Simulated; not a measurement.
# Charge state +1 of H_i (bond centre, by O) in MgO (Fm-3m), part 2 of 2

One charge state (+1) of a hydrogen interstitial in MgO (Fm-3m), run in a cell of 54 host atoms with 1 H put in.

Plane-wave PAW DFT, r2SCAN; relaxation and single points of a defect supercell at fixed charge in a uniform background.

So far: The starting structure; Relaxation, r2SCAN.

## 3. Single point on the relaxed structure

Level of this step: plane-wave PAW DFT, r2SCAN; single point of a charged defect supercell on the structure relaxed with r2SCAN.

The relaxed structure is kept and the sampling changed to a 2×2×2 shifted mesh. This run also reports how far each state near the gap is spread.

The sampling is now a 2×2×2 shifted mesh.

qp1.point/input.yaml

```yaml
crystal:
  checkpoint: "../qp1.relax.run"
  host: checkpoint
total_charge: 1
basis:
  ecutwfc: 500
  xc_grid: 2
hamiltonian:
  xc: r2scan
kpoints:
  mp_grid: { grid: [2, 2, 2], shift: [0.5, 0.5, 0.5] }
scf:
  occupations: { method: fermi_dirac, width: 0.01 }
  max_iter: 60
output:
  forces: true
  eigenvalues: true
  charged_corrections:
    epsilon: 3.23
    static_epsilon: 10.09
    defect_position: [0.416667, 0.583333, 0.583333]
  eigenstates: { localisation: true }
  populations: true
  band_densities: [{ bands: [v1, v1] }, { bands: [c1, c1] }]
  write_density: true
  write_potential: true
  volumetric_format: npy
checkpoint:
  read: "../qp1.relax.run"
  write: "../qp1.point.run"
  compress: false
  write_wavefunctions: false
  write_every: 100000
```

Command:

```sh
> dft run input.yaml --threads 4 --pin off --max-ram 7536MiB --backend cpu --events-out ev --progress --plain --runs-dir out
```

Numbers of over 12 decimals in the logs are rounded to 6 here.

Output:

```text
[...]
crystal.checkpoint: the structure is that of <dir>, a `relax` run, at its step 10: its result, under r2scan at a charge of 1 e; 55 atoms read, 0 with a starting moment; crystal.structure_sha256 for this input is
[...]
Crystal: 55 atoms, lattice volume = 501.666 Å³
Basis set: ecut = 500 eV, 12675 PW (Γ), exchange–correlation on 144×144×144 points (8 copies of the dense FFT grid, shifted against one another)
Bands: 271, of which v1, the nominal top of the filled ones, is band 216 counted from 1 (215 counted from 0)
Symmetry: 1 space group operations
[...]
k-points: 4 of 8 (time reversal used)
[...]
SCF iter   6: F=-67479.566430 eV  HF=-67479.566430 eV  |F-HF|=2.11e-8  |Δ(HF+E_count)|=   1.62e-7  Δρ=4.28e-6  dr2=4.96e-8  dr2_τ=1.01e-8  ethr=2.31e-11  ⟨swp⟩=8.0  Hψ=6969  notcnv=0
SCF 1 converged in 6 iterations: F = -67479.566430 eV  dr2 = 4.96e-8
[...]
SCF converged after 6 iterations
Free energy (F): -67479.566430 eV
[...]
Internal energy: -67479.566430 eV  (E = F + TS)
E sigma→0 (E₀):  -67479.566430 eV
Fermi energy:    10.787112 eV
[...]
--- Forces (eV/Å), atoms counted from 1 ---
  atom   1  Mg     0.00088089     0.00197250     0.00228361
  atom   2  O     -0.00092736     0.00046144     0.00074563
  [... 9 atoms left out ...]
  atom  12  O      0.00160605     0.00172464    -0.00325195
  [... 3 atoms left out ...]
  atom  16  O      0.00157707    -0.00344094     0.00183808
  [... 11 atoms left out ...]
  atom  28  O     -0.02281488    -0.02124757    -0.02202001
  atom  29  Mg     0.00175238     0.00255403     0.01121402
  atom  30  O      0.00977017     0.01092492     0.00093941
  [... 2 atoms left out ...]
  atom  33  Mg     0.00163484     0.01163505     0.00244636
  atom  34  O      0.00996758     0.00069921     0.01105721
  atom  35  Mg    -0.00831128    -0.00335593    -0.00373279
  [... 15 atoms left out ...]
  atom  51  Mg    -0.00485666    -0.00333298    -0.00598453
  [... 3 atoms left out ...]
  atom  55  H      0.01502561     0.01620548     0.01720679
  max |Σ_I F_I| component: 3.73e-2 eV/Å
--- Charged-cell corrections in eV (Makov–Payne, q = +1.000 e, ε = 3.230 of the electrons, 10.090 with the ions) ---
[...]
E_corr1          = +0.810253  (monopole, q²α_M/2εL)
  F Makov-Payne    = n/a  (the rows are of the electrons' constant alone; dft place-levels tells what screens the charge)
[...]
--- Band table (eV) ---
[...]
[... further k-points left out ...]
--- Löwdin populations: 55 sites ---
  site symbol       q [e]
     0     Mg      8.4283
     1      O      7.4159
  [... 9 atoms left out ...]
    11      O      7.4157
  [... 3 atoms left out ...]
    15      O      7.4157
  [... 11 atoms left out ...]
    27      O      7.0568
    28     Mg      8.4292
    29      O      7.3970
  [... 2 atoms left out ...]
    32     Mg      8.4292
    33      O      7.3971
    34     Mg      8.4231
  [... 15 atoms left out ...]
    50     Mg      8.4231
  [... 3 atoms left out ...]
    54      H      0.7290
  spilling = 0.008649 (of n_electrons = 432.000000)
--- Band densities, each state counted as filled ---
  window                                       electrons  max residual (eV)  cut levels
  bands: [v1, v1]                               2.000000             2.6e-9           1
  bands: [c1, c1]                               2.000000             2.6e-4           0
```

The job ended after 21 s (4 threads of Intel Xeon 6975P-C (Granite Rapids), shared host; peak memory 3.6 GiB; 81 s of CPU time).

In the SCF lines HF is the Harris–Foulkes energy and dr2 the Hartree energy of the density residual, in eV; the loop may stop once dr2 is under the threshold and the program's other checks hold. Hψ counts applications of the Hamiltonian.

Under r2SCAN at a 2×2×2 shifted mesh the largest force component on this structure is 0.02 eV/Å.

States next to the filling edge at the first k-point, on the run's own zero (eigenstates.tsv). The participation number counts the atoms that a state is spread over, of 55; bands count from 0.

```
spin  band  energy (eV)  occupation  participation  largest share on  share
both   210        7.317        2.00           22.2               O36   0.08
both   211        7.368        2.00           26.1                O2   0.09
both   212        7.482        2.00           28.1               O54   0.06
both   213        7.482        2.00           28.1               O54   0.06
both   214        7.774        2.00           28.3               O36   0.05
both   215        7.774        2.00           28.3               O48   0.05
both   216       13.793        0.00           48.0               H55   0.05
both   217       15.505        0.00           13.8               H55   0.22
both   218       15.943        0.00           50.3               O28   0.04
both   219       16.607        0.00           50.8               O30   0.03
both   220       16.607        0.00           50.8               O46   0.04
```

Under r2SCAN at the first k-point of a 2×2×2 shifted mesh, the highest filled state is spread over 28 of 55 atoms, and the lowest empty one, 6.02 eV above it, is spread over 48 of 55 atoms.

Valence electrons by atom (Löwdin), nearest atoms first, with the excess over far atoms of the same element, which can also hold differences between inequivalent host sites (the log counts sites from 0):

```
atom  distance from the centre (Å)  electrons  excess
 H55                          0.91      0.729       -
 O28                          1.05      7.057  -0.360
Mg35                          1.24      8.423  -0.012
 O34                          2.29      7.397  -0.020
 O30                          2.29      7.397  -0.020
 O16                          2.36      7.416  -0.001
 O12                          2.36      7.416  -0.001
Mg33                          2.41      8.429  -0.006
```

Smooth density of the highest filled band in the ac plane at fractional y = 0.583, through the centre, with atoms of H within 0.45 Å of it.

Ten steps, logarithmic in the rise over the least value, from '_' (0.00 × 1e-2 Å⁻³) to '@' (3.84 × 1e-2 Å⁻³), each cell a mean:
```
__....____....____....____________..::..__________
::----..________..----::________..--==--..________
--++**==..______::==++==::______::++****==..______
--**%%%%++..____::++####++::____::++##@@%%++..____
::++%%@@%%==..__..==**%%##++::__..==##@@@@%%==::__
..==**%%%%**--..__::==**##**==::__::++##@@%%**--..
__::==++**++==::____::==++++==::____--++****++==..
____..::----::..______..::::::..______::--==--::..
......____..______________________....____....____
::----::________________________..::--::..________
::==++==::__________....________..--++++--..______
::++####++::________::--..______..--**##**--..____
..==##%%%%++::______..----..______::++##%%**--..__
__::++##%%##==::______::::::..____..--**####++::__
__..--++****==::________....________..--++++==--..
____..::------::..____________________..::----::..
..::..____....__..::..__________......____________
--====::________::====--..______..----::________..
==****++::______--++****--______::==++++--______..
--**%%%%**::____::++##%%**--..__..==##%%##--..__..
::++%%@@%%++::__..==##%%%%**--....--**%%@@##--..__
..==**%%%%##==::__::==**##**==::..::++##%%##++::__
__..--++****==::____::--==++==::..__::==****++--..
____..::--==--::______....::::..______..::----::__
```
Columns run along a (8.9 Å), rows up along c (8.9 Å). Atoms in or near the plane, at fractional coordinates: H at (0.54, 0.55).

Smooth density of the lowest empty band in the ac plane at fractional y = 0.583, through the centre, with atoms of H within 0.45 Å of it.

Ten steps, logarithmic in the rise over the least value, from '_' (0.00 Å⁻³) to '@' (0.12 Å⁻³), each cell a mean:
```
::....::::::----------======----::......::::::::::
::......::::------------======--::..__....::::::::
..______..::::--::....::::------::..______..::::::
..__..::..__::::::__..::....----::..__::..__..::::
..__..----__..::::..::++++::..::::..__::--..__..::
....__..::____::::::..--==--__..::..____....__....
......______..::--====--::..............______....
......::....::--==++******++==----::..::::....::::
::....::--------====**##%%%%##**==::..::--------::
::..__..::--====----==##@@@@@@##++--__..::--------
::..____..--====--..::==##@@@@%%**--......::--==--
--....::....--====::--****##@@@@##==::++--..--====
--::..----..::==++==::**##++##%%##++::++==..::====
--::....::....--==++==::====--****++--::--..::--==
--::::..____..::==++++==::__..==++++--..____..----
::::::::......::--==++++==------====--::::..::----
::::::::::::::::::::--==========----::::::::------
::......::::::::::....::--======--::......::------
..________..::::..____....::----::..______..::::::
..__..::..__..::..__..--::..::--::..__::::__..::::
..__..::::__..::::..__----..__::::..__::--..__..::
....__..::____..::::....::..__......____....__....
......______..::::::::::................______....
......::....::::::--------::::::::............::::
```
Columns run along a (8.9 Å), rows up along c (8.9 Å). Atoms in or near the plane, at fractional coordinates: H at (0.54, 0.55).

Valence density in the ac plane at fractional y = 0.583, through the centre, with atoms of H within 0.45 Å of it. It is the smooth field of the valence electrons, not physical close to the nuclei.

Values in e/Å³, 13 rows by 16 columns, each cell a mean:
```
0.3 0.3 0.1 0.1 0.1 0.2 0.3 0.2 0.1 0.1 0.1 0.4 0.2 0.1 0.1 0.1
0.3 0.8 0.7 0.2 0.1 0.2 0.5 0.7 0.3 0.1 0.1 0.4 0.8 0.5 0.1 0.1
0.2 0.8 1.6 0.8 0.2 0.2 0.6 1.5 1.0 0.3 0.1 0.3 1.2 1.4 0.4 0.2
1.0 0.3 0.5 0.5 0.3 0.5 0.3 0.5 0.6 0.3 0.7 0.8 0.3 0.6 0.4 0.4
0.6 0.3 0.1 0.1 0.1 0.2 0.2 0.2 0.2 0.1 0.2 0.7 0.2 0.1 0.1 0.1
0.2 0.5 0.4 0.1 0.1 0.1 0.4 0.6 0.5 0.2 0.1 0.4 0.5 0.2 0.1 0.1
0.2 0.9 1.5 0.6 0.1 0.1 0.6 1.5 1.1 0.4 0.1 0.5 1.4 1.1 0.3 0.1
0.6 0.4 0.9 0.7 0.3 0.4 0.3 0.7 0.8 0.3 0.2 0.3 0.6 0.9 0.4 0.3
1.0 0.4 0.2 0.2 0.2 0.6 0.4 0.1 0.2 0.1 0.2 0.5 0.2 0.2 0.2 0.2
0.2 0.4 0.2 0.1 0.1 0.2 0.3 0.3 0.1 0.1 0.1 0.3 0.3 0.2 0.1 0.1
0.3 1.0 1.2 0.4 0.1 0.2 0.7 1.3 0.6 0.1 0.1 0.4 1.2 0.9 0.2 0.1
0.3 0.6 1.3 0.8 0.3 0.3 0.4 1.1 1.0 0.3 0.2 0.3 0.9 1.3 0.5 0.2
1.2 0.4 0.3 0.3 0.2 1.0 0.7 0.2 0.3 0.2 0.6 1.0 0.3 0.3 0.3 0.3
```
Columns run along a (8.9 Å), rows up along c (8.9 Å). Atoms in or near the plane, at fractional coordinates: H at (0.54, 0.55).

From the caveats of place-levels on the r2SCAN run of this state at a 2×2×2 shifted mesh, each cut to its opening words:

- charge +1: it parts from the run at its places by a charge that spreads by about 1.8 Å along one vector (1.3 Å or more is wide), by its potential at epsilon 3.23, taken [...]
- charge +1: its alignment with the host at atomic sites is doubtful: the cell is too small to show whether the defect's potential has decayed: take a larger one
- charge +1: the far atoms show a dipole or second moment of the defect's charge, for which the correction takes or leaves out 0.233 eV: further moments aren't read, and [...]

## 4. Outcome

- charge: +1
- total moment: none, the run has no spin polarisation
- energy gained in the first finished relaxation of this state as set up: 5.88 eV, from the start as set up
- largest displacement from the places given at the start: 0.91 Å
- neighbours of H55: O 0.97, Mg 1.92, Mg 1.92, Mg 1.92, O 2.20, O 2.20, O 2.20 Å
- highest filled state at the first k-point: spread over 28 of 55 atoms
- lowest empty state at the first k-point: 6.02 eV above it, spread over 48 of 55 atoms

At charge +1 the cell relaxes by 5.88 eV from its start (a figure that depends in part on that start) in its first finished relaxation; after the last one (r2SCAN) atoms stand up to 0.91 Å from the places given at the start; at the first k-point the highest filled state is spread over 28 of 55 atoms and the lowest empty one lies 6.02 eV above it. place-levels (r2SCAN) holds charge +1 at 0 μB, and puts (+1/0) at 4.51 eV (no change of the lowest state) above the valence top, with a gap of 5.68 eV. The energy fell by 5.878 eV from the randomly displaced start; against the sites as typed, H55 ends farthest off, by 0.91 Å, once the mean shift is taken out. H55 ends 0.91 Å from where it was put, so the defect's name tells the start alone. Against a neutral run at the same places, place-levels reads the difference in charge as wide (1.76 Å where it is widest against the cell, wide from 1.26 Å); the carrier so read can be that of either run. Keep in mind: the images are only 8.9 Å apart; r2SCAN makes the gap too small and tends to spread out bound carriers.

[Logs are printed without paths, hosts, clocks, repeated set-up lines and the standing remarks that a program may print on its own settings, such as how far it seeks lower states.]

[Hosts, paths, dates, database ids (printed as entryN), source tags and the programs' standing remarks are cut or masked in the printed files.]

[A defect's name tells the site on which it was built; relaxed atoms can leave that site.]

[For some hosts the program warned that the k-mesh of the response run may be too coarse for force constants and the static dielectric constant; such warnings are not shown here.]
